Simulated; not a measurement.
**Band gap of TiPbO3 (P4mm) from density functionals to GW**

What gap does each level of theory give for TiPbO3 (P4mm), and in what time?

Program: an electronic-structure code. Level of theory: density functionals, hybrids and G0W0, plane waves, PAW. Results are calculated unless marked as measured.

Report form: the programs' logs are mostly left out.

In doubt: masses and optical values from hybrid runs of this build are listed as unsure (step 8), which bears on the screening that GW takes from such a start.

### Step 1. The structure

Symmetry: P4mm, No. 99, tetragonal system. The conventional cell has a = 3.899 Å, b = 3.899 Å, c = 4.150 Å, α = 90.00°, β = 90.00°, γ = 90.00°. Ti has 5 O at 1.76 to 1.98 Å nearest. Pb has 8 O at 2.52 to 2.80 Å nearest. Nearest to O lie 2 Ti at 1.76 to 2.39 Å and 4 Pb at 2.80 Å. Nearest to O lie 2 Ti at 1.98 Å and 2 Pb at 2.52 Å. Farther neighbours and most contacts between anions are not listed.

The cell and positions come from the Crystallography Open Database and are kept as given unless a step says otherwise. Spin-orbit coupling is left out unless a step names it. The default PAW set here is soft_2. Its files were made with PBE.

### Step 2. LDA on the 6×6×6 mesh

Levels along a band path and on the mesh show where this functional puts the band edges.

This step: DFT, LDA, plane waves, PAW.

Contents of input.yaml:

```yaml
crystal:
  lattice:
    - [3.8992, 0.0, 0.0]
    - [0.0, 3.8992, 0.0]
    - [0.0, 0.0, 4.1499]
  atoms:
    - { symbol: Ti, position: [0.5, 0.5, 0.5382] }
    - { symbol: Pb, position: [0.0, 0.0, 0.0] }
    - { symbol: O, position: [0.5, 0.5, 0.113] }
    - { symbol: O, position: [0.5, 0.0, 0.615] }
    - { symbol: O, position: [0.0, 0.5, 0.615] }
kpoints:
  mp_grid: { grid: [6, 6, 6] }
  band_path:
    path:
      - [[0.0, 0.0, 0.0], [0.0, 0.5, 0.0], [0.5, 0.5, 0.0], [0.0, 0.0, 0.0], [0.0, 0.0, 0.5], [0.0, 0.5, 0.5], [0.5, 0.5, 0.5], [0.0, 0.0, 0.5]]
      - [[0.0, 0.5, 0.0], [0.0, 0.5, 0.5]]
      - [[0.5, 0.5, 0.0], [0.5, 0.5, 0.5]]
    npoints: 10
hamiltonian:
  xc: lda
scf:
  occupations: { method: fermi_dirac, width: 0.02 }
  n_extra_bands: 5
output:
  eigenvalues: true
  write_density: true
  write_potential: true
  elf: true
  volumetric_format: npy
```

The run is started by

```sh
$ dft run input.yaml --threads 3 --pin off --max-ram 92160MiB --backend cuda --events-out ev --progress --plain --runs-dir out --devices 1 --max-vram 13GiB  # rebuilt from the run's record
```

Run time: 4.1 s. Hardware: 1 × NVIDIA H100 80GB HBM3 (shared by 6 runs) with 3 threads of AMD EPYC 7R13 (Zen 3), shared host; peak memory 0.94 GiB; 5.1 s of CPU time.

Numbers from this step:

* filled bands: 22
* gap: 1.700 eV
* valence top at: X
* conduction bottom at: Z
* least direct gap: 2.106 eV

Over mesh and path the gap is 1.700 eV, from k = (0.000, 0.500, 0.000) to k = (0.000, 0.000, 0.500). The least direct gap found is 2.106 eV, at k = (0.000, 0.000, 0.500).

### Step 3. LDA+SOC on the 6×6×6 mesh

This run has two-component orbitals with spin-orbit coupling.

This step: DFT, LDA with spin-orbit coupling, plane waves, PAW.

input.yaml, the sections that differ from step 2:

```yaml
kpoints:
  mp_grid: { grid: [6, 6, 6] }
  band_path:
    path:
      - [0.0, 0.0, 0.0]
      - [0.0, 0.5, 0.0]
      - [0.5, 0.5, 0.0]
      - [0.0, 0.0, 0.5]
      - [0.0, 0.5, 0.5]
      - [0.5, 0.5, 0.5]
    npoints: 1
scf:
  occupations: { method: fixed }
  n_extra_bands: 10
magnetization:
  noncollinear: true
  spin_orbit: true
output:
  eigenvalues: true
# crystal, hamiltonian: as in step 2
```

It took 7.3 s on 1 × NVIDIA H100 80GB HBM3 (shared by 6 runs) with 3 threads; peak memory 0.98 GiB.

This step gave:

```yaml
gap: 1.678 eV
valence_top_at: X
conduction_bottom_at: Z
least_direct_gap: 2.080 eV
```

Over mesh and listed points the gap is 1.678 eV, from k = (0.000, 0.500, 0.000) to k = (0.000, 0.000, 0.500). The least direct gap found is 2.080 eV, at k = (0.000, 0.000, 0.500). LDA+SOC against LDA: 1.678 − 1.700 = −0.022 eV, with the same mesh, set of files (read in its fully relativistic form for the spin-orbit run) and cutoff, and both edges at the same k points. The spin-orbit run sees mesh and listed points alone, so its gap is an upper bound: the coupling can move an edge off these points, the more so as this crystal has no centre of inversion, and the change over the zone, its sign included where it is small, is not known.

### Step 4. r2SCAN on the 6×6×6 mesh

r2SCAN is a meta-GGA: it depends on the kinetic-energy density as well as on the density and its gradient.

This step: DFT, r2SCAN, plane waves, PAW.

Changes to input.yaml since step 3:

```diff
@@ -23,9 +23,6 @@
 hamiltonian:
-  xc: lda
+  xc: r2scan
 scf:
   occupations: { method: fixed }
-  n_extra_bands: 10
-magnetization:
-  noncollinear: true
-  spin_orbit: true
+  n_extra_bands: 5
 output:
```

Elapsed: 4.3 s, on 1 × NVIDIA H100 80GB HBM3 (shared by 6 runs) with 3 threads; peak memory 0.97 GiB.

This step gave:

| Quantity | Value |
| --- | --- |
| gap | 2.076 eV |
| valence top at | X |
| conduction bottom at | Z |
| least direct gap | 2.492 eV |

Over mesh and listed points the gap is 2.076 eV, from k = (0.000, 0.500, 0.000) to k = (0.000, 0.000, 0.500). The least direct gap found is 2.492 eV, at k = (0.000, 0.000, 0.500). r2SCAN against LDA: 2.076 − 1.700 = +0.376 eV. The runs also differ in plane-wave cutoff (420 eV and 500 eV), so how much of this comes from the functional alone is not known.

### Step 5. HSE06 on the 4×4×4 mesh

HSE06 mixes in a quarter of exact exchange at short range.

This step: DFT, HSE06, plane waves, PAW.

Changes to input.yaml since step 4:

```diff
@@ -12,3 +12,3 @@
 kpoints:
-  mp_grid: { grid: [6, 6, 6] }
+  mp_grid: { grid: [4, 4, 4] }
   band_path:
@@ -23,3 +23,3 @@
 hamiltonian:
-  xc: r2scan
+  xc: hse06
 scf:
```

Run time: 14 s. Hardware: 1 × NVIDIA H100 80GB HBM3 (shared by 6 runs) with 3 threads; peak memory 1.2 GiB; 21 s of CPU time.

Numbers from this step:

```yaml
gap: 2.953 eV
valence_top_at: X
conduction_bottom_at: Γ
least_direct_gap: 3.438 eV
exact_exchange_fraction: 0.25
```

Over mesh and listed points the gap is 2.953 eV, from k = (0.000, 0.500, 0.000) to k = Γ. The least direct gap found is 3.438 eV, at k = (0.000, 0.000, 0.500). HSE06 against LDA: 2.953 − 1.700 = +1.253 eV. The runs also differ in mesh (6×6×6 and 4×4×4), and the conduction bottom lies at another k point, so how much of this comes from the functional alone is not known.

### Step 6. PBE0 on the 4×4×4 mesh

PBE0 mixes in a quarter of exact exchange at all distances.

This step: DFT, PBE0, plane waves, PAW.

Changes to input.yaml since step 5:

```diff
@@ -23,3 +23,3 @@
 hamiltonian:
-  xc: hse06
+  xc: pbe0
 scf:
```

Run time: 11 s. Hardware: 1 × NVIDIA H100 80GB HBM3 (shared by 6 runs) with 3 threads; peak memory 1.2 GiB; 15 s of CPU time.

This step gave:

```yaml
gap: 3.670 eV
valence_top_at: X
conduction_bottom_at: Γ
least_direct_gap: 4.162 eV
exact_exchange_fraction: 0.25
```

Over mesh and listed points the gap is 3.670 eV, from k = (0.000, 0.500, 0.000) to k = Γ. The least direct gap found is 4.162 eV, at k = (0.000, 0.000, 0.500). PBE0 against HSE06: 3.670 − 2.953 = +0.717 eV, with the same mesh, files and cutoff, and both edges at the same k points.

### Step 7. G0W0@LDA, 4×4×4 mesh, 499 empty bands, screening to 230 eV

G0W0 replaces the xc potential by a self-energy built once from the orbitals of the start. Levels are corrected in the window of bands that the input names, at points of the mesh.

This step: G0W0 on LDA, plane waves, PAW.

Contents of input.yaml:

```yaml
crystal:
  lattice:
    - [3.8992, 0.0, 0.0]
    - [0.0, 3.8992, 0.0]
    - [0.0, 0.0, 4.1499]
  atoms:
    - { symbol: Ti, position: [0.5, 0.5, 0.5382] }
    - { symbol: Pb, position: [0.0, 0.0, 0.0] }
    - { symbol: O, position: [0.5, 0.5, 0.113] }
    - { symbol: O, position: [0.5, 0.0, 0.615] }
    - { symbol: O, position: [0.0, 0.5, 0.615] }
kpoints:
  mp_grid: { grid: [4, 4, 4] }
hamiltonian:
  xc: lda
scf:
  occupations: { method: fixed }
gw:
  n_empty_bands: 499
  ecut_chi: 230.0
  qp_bands: [v2, c2]
  qp_kpoints: band_edges
  screening: { model: contour_deformation }
```

Wall time 25 s (1 × NVIDIA H100 80GB HBM3 (shared by 6 runs) with 3 threads); peak memory 2 GiB.

Numbers from this step:

```yaml
bands_summed: 521
rpa_eps_infinity_on_this_mesh_eigenvalues: 6.756, 7.344, 7.344
plane_waves_in_the_screening_matrix: 487
g0w0_gap_over_the_corrected_points: 3.392 eV
k_of_the_valence_top: 0, -0.5, 0
k_of_the_conduction_bottom: 0, 0, 0
starting_gap_on_the_mesh: 1.697 eV
z_at_the_valence_top: 0.7460
z_at_the_conduction_bottom: 0.7279
least_direct_g0w0_gap_over_the_corrected_points: 3.821 eV
```

Over 14 of 18 irreducible mesh points the G0W0 gap is 3.392 eV, from k = (0.000, -0.500, 0.000) to k = Γ. The LDA gap of this run on the mesh is 1.697 eV. Other states bound it: the two that bound the G0W0 gap lie 1.699 eV apart in LDA, so state for state the correction is 3.392 − 1.699 = +1.693 eV, while gap against gap it is 3.392 − 1.697 = +1.695 eV.

### Step 8. G0W0@HSE06, 4×4×4 mesh, 499 empty bands, screening to 230 eV

This step: G0W0 on HSE06, plane waves, PAW.

Changes to input.yaml since step 7:

```diff
@@ -14,3 +14,3 @@
 hamiltonian:
-  xc: lda
+  xc: hse06
 scf:
```

Wall time 55 s (1 × NVIDIA H100 80GB HBM3 (shared by 6 runs) with 3 threads); peak memory 2.2 GiB; 68 s of CPU time.

This step gave:

| Property | Result |
| --- | --- |
| bands summed | 521 |
| RPA ε∞ on this mesh (eigenvalues) | 5.028, 5.225, 5.225 |
| plane waves in the screening matrix | 487 |
| G0W0 gap over the corrected points | 3.573 eV |
| k of the valence top | 0, -0.5, 0 |
| k of the conduction bottom | 0, 0, 0 |
| starting gap on the mesh | 2.953 eV |
| Z at the valence top | 0.7872 |
| Z at the conduction bottom | 0.7665 |
| least direct G0W0 gap over the corrected points | 4.041 eV |

Over 14 of 18 irreducible mesh points the G0W0 gap is 3.573 eV, from k = (0.000, -0.500, 0.000) to k = Γ. The HSE06 gap of this run on the mesh is 2.953 eV. The two states that bound the G0W0 gap lie that far apart at the start, so the correction of the gap is 3.573 − 2.953 = +0.620 eV. G0W0@HSE06 against G0W0@LDA with 521 bands: 3.573 − 3.392 = +0.181 eV, with the same mesh, files and cutoffs, and both edges at the same k points.

### Step 9. G0W0@r2SCAN, 4×4×4 mesh, 499 empty bands, screening to 230 eV

This step: G0W0 on r2SCAN, plane waves, PAW.

Changes to input.yaml since step 8:

```diff
@@ -14,3 +14,3 @@
 hamiltonian:
-  xc: hse06
+  xc: r2scan
 scf:
```

Wall time 39 s (1 × NVIDIA H100 80GB HBM3 (shared by 6 runs) with 3 threads); peak memory 2.2 GiB.

This step gave:

```yaml
bands_summed: 521
rpa_eps_infinity_on_this_mesh_eigenvalues: 5.799, 6.191, 6.191
plane_waves_in_the_screening_matrix: 487
g0w0_gap_over_the_corrected_points: 3.343 eV
k_of_the_valence_top: 0, -0.5, 0
k_of_the_conduction_bottom: 0, 0, 0
starting_gap_on_the_mesh: 2.075 eV
z_at_the_valence_top: 0.7614
z_at_the_conduction_bottom: 0.7357
least_direct_g0w0_gap_over_the_corrected_points: 3.780 eV
```

Over 14 of 18 irreducible mesh points the G0W0 gap is 3.343 eV, from k = (0.000, -0.500, 0.000) to k = Γ. The r2SCAN gap of this run on the mesh is 2.075 eV. The two states that bound the G0W0 gap lie that far apart at the start, so the correction of the gap is 3.343 − 2.075 = +1.268 eV. G0W0@r2SCAN against G0W0@HSE06 with 521 bands: 3.343 − 3.573 = −0.230 eV. The runs also differ in plane-wave cutoff (420 eV and 500 eV), so how much of this comes from the start alone is not known.

### Step 10. All levels together

Each gap is the least one over the points named; times are wall times on shared hosts, not benchmarks. A G0W0 time includes the run's own self-consistent start. Runs with listed points see these and the mesh alone, so an edge that moves elsewhere is missed. Rows marked * are further runs, not shown as steps, whose inputs differ from the G0W0 step on the same start in the columns given; solver thresholds can differ too. Symmetry makes (0.000, 0.500, 0.000) and (0.000, -0.500, 0.000) one point.

```
      level   mesh       files, cutoff  bands summed, screening                            points  gap (eV)             valence top      conduction bottom  least direct gap (eV)   time
        LDA  6×6×6  soft_2 PAW, 420 eV                        -                     mesh and path     1.700   (0.000, 0.500, 0.000)  (0.000, 0.000, 0.500)                  2.106  4.1 s
    LDA+SOC  6×6×6  soft_2 PAW, 420 eV                        -            mesh and listed points     1.678   (0.000, 0.500, 0.000)  (0.000, 0.000, 0.500)                  2.080  7.3 s
     r2SCAN  6×6×6  soft_2 PAW, 500 eV                        -            mesh and listed points     2.076   (0.000, 0.500, 0.000)  (0.000, 0.000, 0.500)                  2.492  4.3 s
      HSE06  4×4×4  soft_2 PAW, 420 eV                        -            mesh and listed points     2.953   (0.000, 0.500, 0.000)                      Γ                  3.438   14 s
       PBE0  4×4×4  soft_2 PAW, 420 eV                        -            mesh and listed points     3.670   (0.000, 0.500, 0.000)                      Γ                  4.162   11 s
  G0W0@LDA*  4×4×4  soft_2 PAW, 420 eV               104, 69 eV    all 18 irreducible mesh points     3.288  (0.000, -0.500, 0.000)                      Γ                  3.601  9.1 s
  G0W0@LDA*  4×4×4  soft_2 PAW, 420 eV              254, 138 eV  16 of 18 irreducible mesh points     3.277  (0.000, -0.500, 0.000)                      Γ                  3.714   13 s
   G0W0@LDA  4×4×4  soft_2 PAW, 420 eV              521, 230 eV  14 of 18 irreducible mesh points     3.392  (0.000, -0.500, 0.000)                      Γ                  3.821   25 s
 G0W0@HSE06  4×4×4  soft_2 PAW, 420 eV              521, 230 eV  14 of 18 irreducible mesh points     3.573  (0.000, -0.500, 0.000)                      Γ                  4.041   55 s
G0W0@r2SCAN  4×4×4  soft_2 PAW, 500 eV              521, 230 eV  14 of 18 irreducible mesh points     3.343  (0.000, -0.500, 0.000)                      Γ                  3.780   39 s
```

### Step 11. Outcome

- LDA, over mesh and path: 1.700 eV
- LDA+SOC, over mesh and listed points: 1.678 eV
- r2SCAN, over mesh and listed points: 2.076 eV
- HSE06, over mesh and listed points: 2.953 eV
- PBE0, over mesh and listed points: 3.670 eV
- G0W0@LDA (521 bands, 4×4×4), over 14 of 18 irreducible mesh points: 3.392 eV
- G0W0@HSE06, over 14 of 18 irreducible mesh points: 3.573 eV
- G0W0@r2SCAN, over 14 of 18 irreducible mesh points: 3.343 eV
- known limits: finite bands, screening cutoff and k mesh; no spin-orbit coupling in G0W0

**Reading.** The rows run from 1.678 eV (LDA+SOC) to 3.670 eV (PBE0). They differ in mesh, plane-wave cutoff, bands and screening cutoff of G0W0 and the points over which the gap was sought as well as in level, so only pairs that share these are like for like. LDA+SOC against LDA: 1.678 − 1.700 = −0.022 eV, with the same mesh, set of files (read in its fully relativistic form for the spin-orbit run) and cutoff, and both edges at the same k points. The spin-orbit run sees mesh and listed points alone, so its gap is an upper bound: the coupling can move an edge off these points, the more so as this crystal has no centre of inversion, and the change over the zone, its sign included where it is small, is not known. PBE0 against HSE06: 3.670 − 2.953 = +0.717 eV, with the same mesh, files and cutoff, and both edges at the same k points. G0W0@HSE06 against G0W0@LDA with 521 bands: 3.573 − 3.392 = +0.181 eV, with the same mesh, files and cutoffs, and both edges at the same k points. G0W0@LDA (521 bands, 4×4×4) moves the gap of its own start on the mesh by 3.392 − 1.697 = +1.695 eV, with other states at the edges (they lie 1.699 eV apart at the start). Both edges that LDA shows over mesh and path lie at k points where levels were corrected. G0W0 has the conduction bottom at another k point than that. Levels at other points were not corrected, so a lower G0W0 gap elsewhere in the zone is not ruled out. G0W0@HSE06 moves the gap of its own start on the mesh by 3.573 − 2.953 = +0.620 eV, between the same two levels. Both edges that HSE06 shows over mesh and listed points lie at k points where levels were corrected. Levels at other points were not corrected, so a lower G0W0 gap elsewhere in the zone is not ruled out. G0W0@r2SCAN moves the gap of its own start on the mesh by 3.343 − 2.075 = +1.268 eV, between the same two levels. Both edges that r2SCAN shows over mesh and listed points lie at k points where levels were corrected. G0W0 has the conduction bottom at another k point than that. Levels at other points were not corrected, so a lower G0W0 gap elsewhere in the zone is not ruled out. What spin-orbit coupling does to the G0W0 levels was not computed, so no sum with the G0W0 gap is formed. For G0W0@LDA: from 104 bands and 69 eV to 521 bands and 230 eV the gap moves by 3.392 − 3.288 = +0.104 eV (rung by rung 3.288, 3.277, 3.392 eV); bands and screening cutoff rise together, so their parts are not told apart. The gap turns back along the series (3.288, 3.277, 3.392 eV), so no line is drawn and the limit is not known. The other G0W0 rows are shown at one basis each (521 bands), so their distance from the limit is not known here. The G0W0 runs are scalar-relativistic. No pair of G0W0 runs that differ in the mesh alone is shown (4×4×4 is a supercell whose nearest images lie 16 Å apart), so the error from the mesh is not known here. G0W0@LDA runs of this series with other atomic data on the same mesh, not shown as steps, give 3.343 eV (hard PAW, 930 eV, 766 bands, screening to 299 eV); where bands and cutoffs differ too, the part of the files is not isolated.

[Paths, hosts, dates, memory and timing lines, banners, echoed tables and standing remarks are left out of the program output.]

[Logs are printed without paths, hosts, clocks, repeated set-up lines and the standing remarks that a program may print on its own settings, such as how far it seeks lower states.]

[Runs of the session that timed out or met a known fault of the program may be left out.]

[Cells called generated may have been cut or substituted from an entry of the Crystallography Open Database or the Materials Project.]

[Hosts, paths, dates, database ids (printed as entryN), source tags and the programs' standing remarks are cut or masked in the printed files.]

[Where an RPA ε∞ is given, it is that of the G0W0 mesh and is not shown converged in it. Names of k-points follow the symmetry that the program found, which can be lower than the space group named. Band edges on a path are those of the sampled points; other points can move an edge, and change direct to indirect where valleys lie close.]

[Hybrid gaps are those of their k-mesh and are not shown converged in it.]
